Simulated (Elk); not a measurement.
**Bands of CaMnSn in the lowest magnetic state tried**

Wanted: the exchange-split electronic structure of CaMnSn.

Calculated with Elk 11.2.3 (patched build); PBE; all-electron APW+lo, Dirac cores, scalar-relativistic bands.

## 1. The starting structure

Symmetry: P4/nmm, No. 129, tetragonal system. The conventional cell has a = 4.484 Å, b = 4.484 Å, c = 7.507 Å, α = 90.00°, β = 90.00°, γ = 90.00°. Nearest to Ca lie 4 Mn at 2.57 Å and 5 Sn at 3.24 to 3.25 Å. Nearest to Mn lie 4 Ca at 2.57 Å and 4 Sn at 2.99 Å. Nearest to Sn lie 4 Mn at 2.99 Å and 5 Ca at 3.24 to 3.25 Å. Farther neighbours are not listed.

## 2. Ground-state run

Bands and densities of states are read from a converged potential, so the magnetic state comes first.

This is the lowest of the starts that converged (antiferro +-).

Moments are seeded by fields in the spheres (the last three columns under atoms), set against the wanted direction and reduced each loop.

Input file elk.in:

```
tasks
  0

xctype
  20

rgkmax
  7.0

nempty
  8

swidth
  0.005

reducebf
  0.5

epsengy
  1e-05

maxscl
  100

lmaxi
  2

spinpol
  .true.

sppath
  './'

avec
  8.47353194282 0.00000000000 0.00000000000
  0.00000000000 8.47353194282 0.00000000000
  0.00000000000 0.00000000000 14.18617401757

atoms
  3
  'Ca.in'
  2
  0.0000000000 0.5000000000 0.1680000000   0.000000 0.000000 0.000000
  0.5000000000 0.0000000000 0.8320000000   0.000000 0.000000 0.000000
  'Mn.in'
  2
  0.0000000000 0.0000000000 0.0000000000   0.000000 0.000000 -0.175000
  0.5000000000 0.5000000000 0.0000000000   0.000000 0.000000 0.175000
  'Sn.in'
  2
  0.0000000000 0.5000000000 0.7370000000   0.000000 0.000000 0.000000
  0.5000000000 0.0000000000 0.2630000000   0.000000 0.000000 0.000000

ngridk
  6 6 6
```

Run with:

```
$ OMP_NUM_THREADS=4 elk
```

Numbers of over 12 decimals in the logs are rounded to 6 here.

The log of the run:

```text
Warning(init1): few empty states an atom for a second variation :    8.000000000
 they are its basis, with spin, DFT+U, afieldc (12 by default), in Hartree-Fock and RDMFT; 30 and more for pressures

--- INFO.OUT ---
┌─────────────────────────┐
│ Elk code version 11.2.3 │
└─────────────────────────┘

All units are atomic (Hartree, Bohr, etc.)

┌─────────────────────────────────────────────────┐
│ Ground-state run starting from atomic densities │
└─────────────────────────────────────────────────┘

Lattice vectors :
   8.473531943       0.000000000       0.000000000
   0.000000000       8.473531943       0.000000000
   0.000000000       0.000000000       14.18617402

Species : 1 (Ca)
 parameters loaded from : Ca.in
 name : calcium
 nuclear charge    :   -20.00000000
 electronic charge :    20.00000000
 atomic mass :    73057.72475
 muffin-tin radius :    2.400000000
 number of radial points in muffin-tin :    993
 inner part over the whole radius :   0.9970789793E-02
 number on inner part of muffin-tin    :    698
 approximate nuclear radius :   0.6614485811E-04
 number of mesh points to nuclear radius :    321
 atomic positions (lattice), magnetic fields (Cartesian) :
  1 :   0.25000000  0.25000000  0.16800000    0.00000000  0.00000000  0.00000000
  2 :  -0.25000000 -0.25000000 -0.16800000    0.00000000  0.00000000  0.00000000

Species : 2 (Mn)
 parameters loaded from : Mn.in
 name : manganese
 nuclear charge    :   -25.00000000
 electronic charge :    25.00000000
 atomic mass :    100145.9370
 muffin-tin radius :    2.400000000
 number of radial points in muffin-tin :    993
 inner part over the whole radius :   0.9953723401E-02
 number on inner part of muffin-tin    :    700
 approximate nuclear radius :   0.7074591925E-04
 number of mesh points to nuclear radius :    330
 atomic positions (lattice), magnetic fields (Cartesian) :
  1 :   0.25000000 -0.25000000  0.00000000    0.00000000  0.00000000 -0.17500000
  2 :  -0.25000000  0.25000000  0.00000000    0.00000000  0.00000000  0.17500000

Species : 3 (Sn)
 parameters loaded from : Sn.in
 name : tin
 nuclear charge    :   -50.00000000
 electronic charge :    50.00000000
 atomic mass :    216395.0922
 muffin-tin radius :    2.600000000
 number of radial points in muffin-tin :   1193
 inner part over the whole radius :   0.9914297220E-02
 number on inner part of muffin-tin    :    850
 approximate nuclear radius :   0.8828114845E-04
 number of mesh points to nuclear radius :    428
 atomic positions (lattice), magnetic fields (Cartesian) :
  1 :   0.25000000  0.25000000 -0.26300000    0.00000000  0.00000000  0.00000000
  2 :  -0.25000000 -0.25000000  0.26300000    0.00000000  0.00000000  0.00000000

Total number of atoms per unit cell :    6
Total muffin-tin volume :    378.8676964
 ratio of muffin-tin to unit cell volume :   0.3719575278

Spin treatment :
 spin-polarised
 global magnetic field (Cartesian) :    0.000000000       0.000000000       0.000000000
 collinear magnetisation in z-direction

Number of Bravais lattice symmetries :   16
Number of crystal symmetries         :   16
Crystal has inversion symmetry
Real symmetric eigensolver will be used

k-point grid :      6     6     6
k-point offset :    0.000000000       0.000000000       0.000000000
k-point set is reduced with full crystal symmetry group
Total number of k-points :       40

Muffin-tin radius times maximum |G+k| :    7.000000000
 using average radius
Maximum |G+k| for APW functions       :    2.837837838
Maximum (1/2)|G+k|²                   :    4.026661797
Maximum |G| for potential and density :    12.00000000
Constant for pseudocharge density :    8
 order of it for each species :   15  15  15
 order of it for pair densities of each species (exact exchange by exxq0 0: 15) :    9   9  11
Radial integration step length :    1

G-vector grid sizes :     35    35    56
Number of G-vectors :    29755

Maximum angular momentum used for
 APW functions            :    8
 outer part of muffin-tin :    6
 inner part of muffin-tin :    2

Number of empty states         :     48
Total number of valence states :    188
Total number of core states    :    100

Third-order local-orbitals added for an l without core states : T
Total number of local-orbitals :     96

Exchange-correlation functional :     20     0     0
 Perdew-Burke-Ernzerhof, Phys. Rev. Lett. 77, 3865 (1996)
 gradient requirement :    1
 generalised gradient approximation (GGA)

Smearing type :    3
 Fermi-Dirac
Smearing width :   0.5000000000E-02
Effective electronic temperature (K) :    1578.875124

Mixing type :    3
 Broyden mixing, J. Phys. A: Math. Gen. 17, L317 (1984)

Kohn-Sham potential initialised from atomic data

┌──────────────────────────────┐
│ Self-consistent loop started │
└──────────────────────────────┘

┌─────────────────┐
│ Loop number : 1 │
└─────────────────┘

Energies :
 Fermi                       :     0.37277101165778E-01
 sum of occupied eigenvalues :     -9625.6049744377
 electron kinetic            :      16742.943817197
 core electron kinetic       :      15926.741283761
 Coulomb                     :     -32268.429320228
 Coulomb potential           :     -25631.008173296
 nuclear-nuclear             :     -1529.6865290357
 electron-nuclear            :     -35885.090937367
 Hartree                     :      5146.3481461742
 Madelung                    :     -19452.925233581
 xc potential                :     -737.40084804031
 xc effective B-field        :    -0.78777453290972E-01
 external B-field            :      0.000000
 exchange                    :     -501.12479143242
 correlation                 :     -9.365883
 electron entropic           :    -0.11899943434464E-01
 total energy                :     -16035.988077704
 (external B-field energy excluded from total)

Density of states at Fermi energy :    144.6150482
 (states/Hartree/unit cell)

Estimated indirect band gap :   0.3444049634E-03
 from k-point 19 to k-point 29
Estimated direct band gap   :   0.1906538288E-02
 at k-point 19

Charges :
 core                        :    100.0000000
 valence                     :    90.00000000
 interstitial                :    6.878956801
 muffin-tins (core leakage)
  species : 1 (Ca)
   atom 1                    :    18.50207992     ( -0.1985143214E-06)
   atom 2                    :    18.50207992     ( -0.1985143214E-06)
  species : 2 (Mn)
   atom 1                    :    25.69507848     ( -0.2246774908E-06)
   atom 2                    :    25.69507848     ( -0.2246774908E-06)
  species : 3 (Sn)
   atom 1                    :    47.36336320     (  0.6838430502E-04)
   atom 2                    :    47.36336320     (  0.6838430502E-04)
 total in muffin-tins        :    183.1210432
 total calculated charge     :    189.9995349
 total charge                :    190.0000000
 error                       :   0.4650764581E-03

Moments :
 interstitial                :  -0.4861011623E-17
 muffin-tins
  species : 1 (Ca)
   atom 1                    :  -0.2121109674E-19
   atom 2                    :   0.2121109674E-19
  species : 2 (Mn)
   atom 1                    :    1.480148009
   atom 2                    :   -1.480148009
  species : 3 (Sn)
   atom 1                    :  -0.5596302776E-19
   atom 2                    :   0.5596302776E-19
 total in muffin-tins        :    0.000000000
 total moment                :  -0.4861011623E-17

[... earlier loops left out ...]

┌──────────────────┐
│ Loop number : 25 │
└──────────────────┘

Energies :
 Fermi                       :     0.178923
 sum of occupied eigenvalues :     -9608.5897884085
 electron kinetic            :      16728.273515010
 core electron kinetic       :      15926.524606296
 Coulomb                     :     -32256.437443858
 Coulomb potential           :     -25675.484585130
 nuclear-nuclear             :     -1529.6865290357
 electron-nuclear            :     -35815.420768284
 Hartree                     :      5088.6698534616
 Madelung                    :     -19418.695151293
 xc potential                :     -661.02012428670
 xc effective B-field        :    -0.358594
 external B-field            :      0.000000
 exchange                    :     -498.66746816807
 correlation                 :     -9.306730
 electron entropic           :    -0.82130903126030E-02
 total energy                :     -16036.146340184
 (external B-field energy excluded from total)

Density of states at Fermi energy :    87.18852774
 (states/Hartree/unit cell)

Estimated indirect band gap :   0.4065546762E-02
 from k-point 31 to k-point 2
Estimated direct band gap   :   0.6413826722E-02
 at k-point 2

Charges :
 core                        :    100.0000000
 valence                     :    90.00000000
 interstitial                :    9.034100525
 muffin-tins (core leakage)
  species : 1 (Ca)
   atom 1                    :    18.45608753     ( -0.1982566928E-06)
   atom 2                    :    18.45608753     ( -0.1982566928E-06)
  species : 2 (Mn)
   atom 1                    :    23.86199940     ( -0.2246774322E-06)
   atom 2                    :    23.86199940     ( -0.2246774322E-06)
  species : 3 (Sn)
   atom 1                    :    48.16486281     (  0.6611092535E-04)
   atom 2                    :    48.16486281     (  0.6611092535E-04)
 total in muffin-tins        :    180.9658995
 total calculated charge     :    189.9996207
 total charge                :    190.0000000
 error                       :   0.3792783084E-03

Moments :
 interstitial                :  -0.1924356928E-16
 muffin-tins
  species : 1 (Ca)
   atom 1                    :  -0.3144167681E-19
   atom 2                    :   0.3144167681E-19
  species : 2 (Mn)
   atom 1                    :    3.129816166
   atom 2                    :   -3.129816166
  species : 3 (Sn)
   atom 1                    :   0.1976944073E-20
   atom 2                    :  -0.1976944073E-20
 total in muffin-tins        :    0.000000000
 total moment                :  -0.1924356928E-16

┌──────────────────────────────┐
│ Self-consistent loop stopped │
└──────────────────────────────┘

Wrote STATE.OUT
```

The job ended after 7.1 min (4 threads of Arm Neoverse V1, shared host; peak memory 0.59 GiB; 28 min of CPU time).

Spin moment in the muffin-tin sphere by atom:

| atom | spin moment in the muffin-tin sphere (μB) |
| --- | --- |
| Ca1 | 0.00 |
| Ca2 | 0.00 |
| Mn3 | 3.13 |
| Mn4 | -3.13 |
| Sn5 | 0.00 |
| Sn6 | 0.00 |

Numbers from this step:

```
density of states at the Fermi level : 3.204 states/eV/cell
moment between the spheres           : 0 μB
magnetization                        : 0 μB
final state                          : antiferromagnetic
```

## 3. Levels along a path and on the mesh

The potential is kept. Point names follow a standard table for this cell's lattice and can differ from other conventions. The density of states is interpolated from the levels on the mesh (so its value at the Fermi level can differ from the smeared one of the ground-state run), and the bands are solved anew along a path of special points.

elk.in: that of step 2 with these lines changed.

```diff
@@ -1,3 +1,7 @@
 tasks
-  0
+  10
+  20
+  15
+  33
+  73
 
@@ -46,4 +50,4 @@
   2
-  0.0000000000 0.0000000000 0.0000000000   0.000000 0.000000 -0.175000
-  0.5000000000 0.5000000000 0.0000000000   0.000000 0.000000 0.175000
+  0.0000000000 0.0000000000 0.0000000000   0.000000 0.000000 -0.000175
+  0.5000000000 0.5000000000 0.0000000000   0.000000 0.000000 0.000175
   'Sn.in'
@@ -55 +59,22 @@
   6 6 6
+
+wplot
+  300 60 1
+  -0.35000 0.25000
+
+plot1d
+  7 84
+  0.00000000 0.00000000 0.00000000
+  0.00000000 0.50000000 0.00000000
+  0.50000000 0.50000000 0.00000000
+  0.00000000 0.00000000 0.00000000
+  0.00000000 0.00000000 0.50000000
+  0.00000000 0.50000000 0.50000000
+  0.50000000 0.50000000 0.50000000
+
+plot3d
+  0 0 0
+  1 0 0
+  0 1 0
+  0 0 1
+  23 23 38
```

Run with:

```
$ OMP_NUM_THREADS=4 elk
```

The log of the run:

```text
┌─────────────────────────────────┐
│ Elk code version 11.2.3 started │
└─────────────────────────────────┘

Info(readinput): the functional depends on the density's gradient
 muffin-tin radial points multiplied by    2.00000
 (not where nrmtscf is given)

┌───────────────────┐
│ Current task : 10 │
└───────────────────┘

Info(findsymcrys): atomic basis shift (lattice) :
  0.2500000000      0.7500000000       0.000000000
See GEOMETRY.OUT for new atomic positions

Info(writedos):
 Total density of states written to TDOS.OUT

 Partial density of states written to PDOS_Sss_Aaaaa.OUT
 for all species and atoms

 Spin-quantisation axis :    0.000000000       0.000000000       1.000000000

 Eigenvalues of a random matrix symmetrised with the site
 symmetries in the Yₗₘ basis written to ELMIREP.OUT for all
 species and atoms. Degenerate eigenvalues correspond to
 irreducible representations of each site symmetry group

 Interstitial density of states written to IDOS.OUT

 Fermi energy is at zero in plots

 DOS units are states/Hartree/unit cell

┌───────────────────┐
│ Current task : 20 │
└───────────────────┘

Info(bandstr):
 Band structure plot written to BAND.OUT

 Fermi energy is at zero in plot

 Vertex location lines written to BANDLINES.OUT

┌───────────────────┐
│ Current task : 15 │
└───────────────────┘

Warning(init1): few empty states an atom for a second variation :    8.000000000
 they are its basis, with spin, DFT+U, afieldc (12 by default), in Hartree-Fock and RDMFT; 30 and more for pressures

Info(writelsj):
 muffin-tin L, S and J expectation values written to LSJ.OUT

┌───────────────────┐
│ Current task : 33 │
└───────────────────┘

Info(rhoplot): 3D density plot written to RHO3D.OUT

┌───────────────────┐
│ Current task : 73 │
└───────────────────┘

Info(vecplot):
 3D magnetisation density written to MAG3D.OUT

┌──────────────────┐
│ Elk code stopped │
└──────────────────┘
```

Elapsed: 1.9 min, on 4 threads; peak memory 0.7 GiB.

The electronic bands at the labelled points (eV, zero at the Fermi level; # counts the bands kept):

```
          point  up #11  up #12  up #13  up #14  down #11  down #12  down #13  down #14
              Γ   -0.44   -0.15    0.37    0.37     -0.44     -0.15      0.37      0.37
        halfway   -0.82   -0.34   -0.24    0.20     -0.82     -0.34     -0.24      0.20
              X   -1.09   -0.94   -0.48    0.23     -1.09     -0.94     -0.48      0.23
        halfway   -1.30   -0.73   -0.72    0.41     -1.30     -0.73     -0.72      0.41
              M   -0.79   -0.64   -0.64    0.26     -0.79     -0.64     -0.64      0.26
0.53 of the way   -1.07   -0.61   -0.24    0.19     -1.07     -0.61     -0.24      0.19
              Γ   -0.44   -0.15    0.37    0.37     -0.44     -0.15      0.37      0.37
0.56 of the way   -0.41   -0.05    0.34    0.34     -0.41     -0.05      0.34      0.34
              Z   -0.39    0.00    0.31    0.32     -0.39      0.00      0.32      0.32
0.46 of the way   -0.75   -0.55   -0.25    0.39     -0.75     -0.55     -0.25      0.39
              R   -0.98   -0.48   -0.45    0.14     -0.97     -0.48     -0.45      0.14
        halfway   -1.23   -0.73   -0.38    0.35     -1.23     -0.73     -0.38      0.35
              A   -1.25   -1.01   -1.01    0.26     -1.25     -1.01     -1.01      0.26
```

The density of states has structure finer than the step of the table below, so its rows give means over 1 eV, whole bins alone (the curve runs from -9.52 to 6.75 eV). Peaks (eV: height): up = down -2.6: 8.29, -2.4: 6.18, -0.5: 5.17, 0.3: 5.78; Ca1 p up -3.2: 0.0407, 5.9: 0.0397, 6.1: 0.0403, 6.6: 0.042; Ca1 p down -3.2: 0.0407, 5.9: 0.0398, 6.1: 0.0402, 6.6: 0.0423; Mn3 d up -2.6: 5.45; Mn3 d down -0.5: 1.23, 0.3: 3.73, 0.7: 2.02.

Density of states against energy, zero at the Fermi level; means over each step; values in states/eV/cell:

| energy (eV) | up = down | Ca1 p up | Ca1 p down | Mn3 d up | Mn3 d down | Sn5 p up | Sn5 p down |
| --- | --- | --- | --- | --- | --- | --- | --- |
| -9 | 0 | 0 | 0 | 0 | 0 | 0 | 0 |
| -8 | 0.277 | 0.00144 | 0.00144 | 5.5e-4 | 3.2e-4 | 0.00155 | 0.00155 |
| -7 | 1.72 | 0.0120 | 0.0120 | 0.0325 | 0.0159 | 0.00712 | 0.00711 |
| -6 | 0 | 0 | 0 | 0 | 0 | 0 | 0 |
| -5 | 0 | 0 | 0 | 0 | 0 | 0 | 0 |
| -4 | 0.0453 | 2.4e-4 | 2.4e-4 | 0.00552 | 9.5e-4 | 0.00271 | 0.00271 |
| -3 | 3.97 | 0.0233 | 0.0233 | 1.84 | 0.0974 | 0.140 | 0.140 |
| -2 | 2.92 | 0.0137 | 0.0137 | 1.68 | 0.0648 | 0.0953 | 0.0953 |
| -1 | 3.02 | 0.0238 | 0.0238 | 0.440 | 0.572 | 0.211 | 0.211 |
| 0 | 2.31 | 0.0107 | 0.0107 | 0.151 | 1.10 | 0.0989 | 0.0987 |
| 1 | 2.98 | 0.0189 | 0.0189 | 0.189 | 1.56 | 0.0988 | 0.0988 |
| 2 | 1.75 | 0.00706 | 0.00704 | 0.0742 | 0.441 | 0.104 | 0.104 |
| 3 | 1.50 | 0.00701 | 0.00700 | 0.0472 | 0.149 | 0.0499 | 0.0500 |
| 4 | 1.92 | 0.0120 | 0.0120 | 0.0592 | 0.142 | 0.0446 | 0.0444 |
| 5 | 3.23 | 0.0233 | 0.0233 | 0.0955 | 0.185 | 0.0646 | 0.0648 |
| 6 | 2.50 | 0.0309 | 0.0309 | 0.0719 | 0.135 | 0.0662 | 0.0662 |

## 4. What came out

* state: antiferromagnetic
* largest moment: 3.13 μB

**Reading.** Right at the Fermi level (the table gives means over its steps) the density of states is 0.25 states/eV a cell for spin up and 0.25 for spin down. Within the window shown, the centres of the Mn3 d states of the two spins lie 2.6 eV apart, a rough measure of the splitting of the spins. The state is the lowest of the starts that converged. These are Kohn–Sham levels without spin–orbit coupling.

[Logs and program files are shortened in this print: banners, set-up blocks, solver, clock and traceback lines can be left out without a mark of their own.]

[Logs are printed without paths, hosts, clocks, repeated set-up lines and the standing remarks that a program may print on its own settings, such as how far it seeks lower states.]

[Hosts, paths, dates, database ids (printed as entryN), source tags and the programs' standing remarks are cut or masked in the printed files.]

[Where a cell is said to come from a database of computed structures, the database is the Materials Project.]
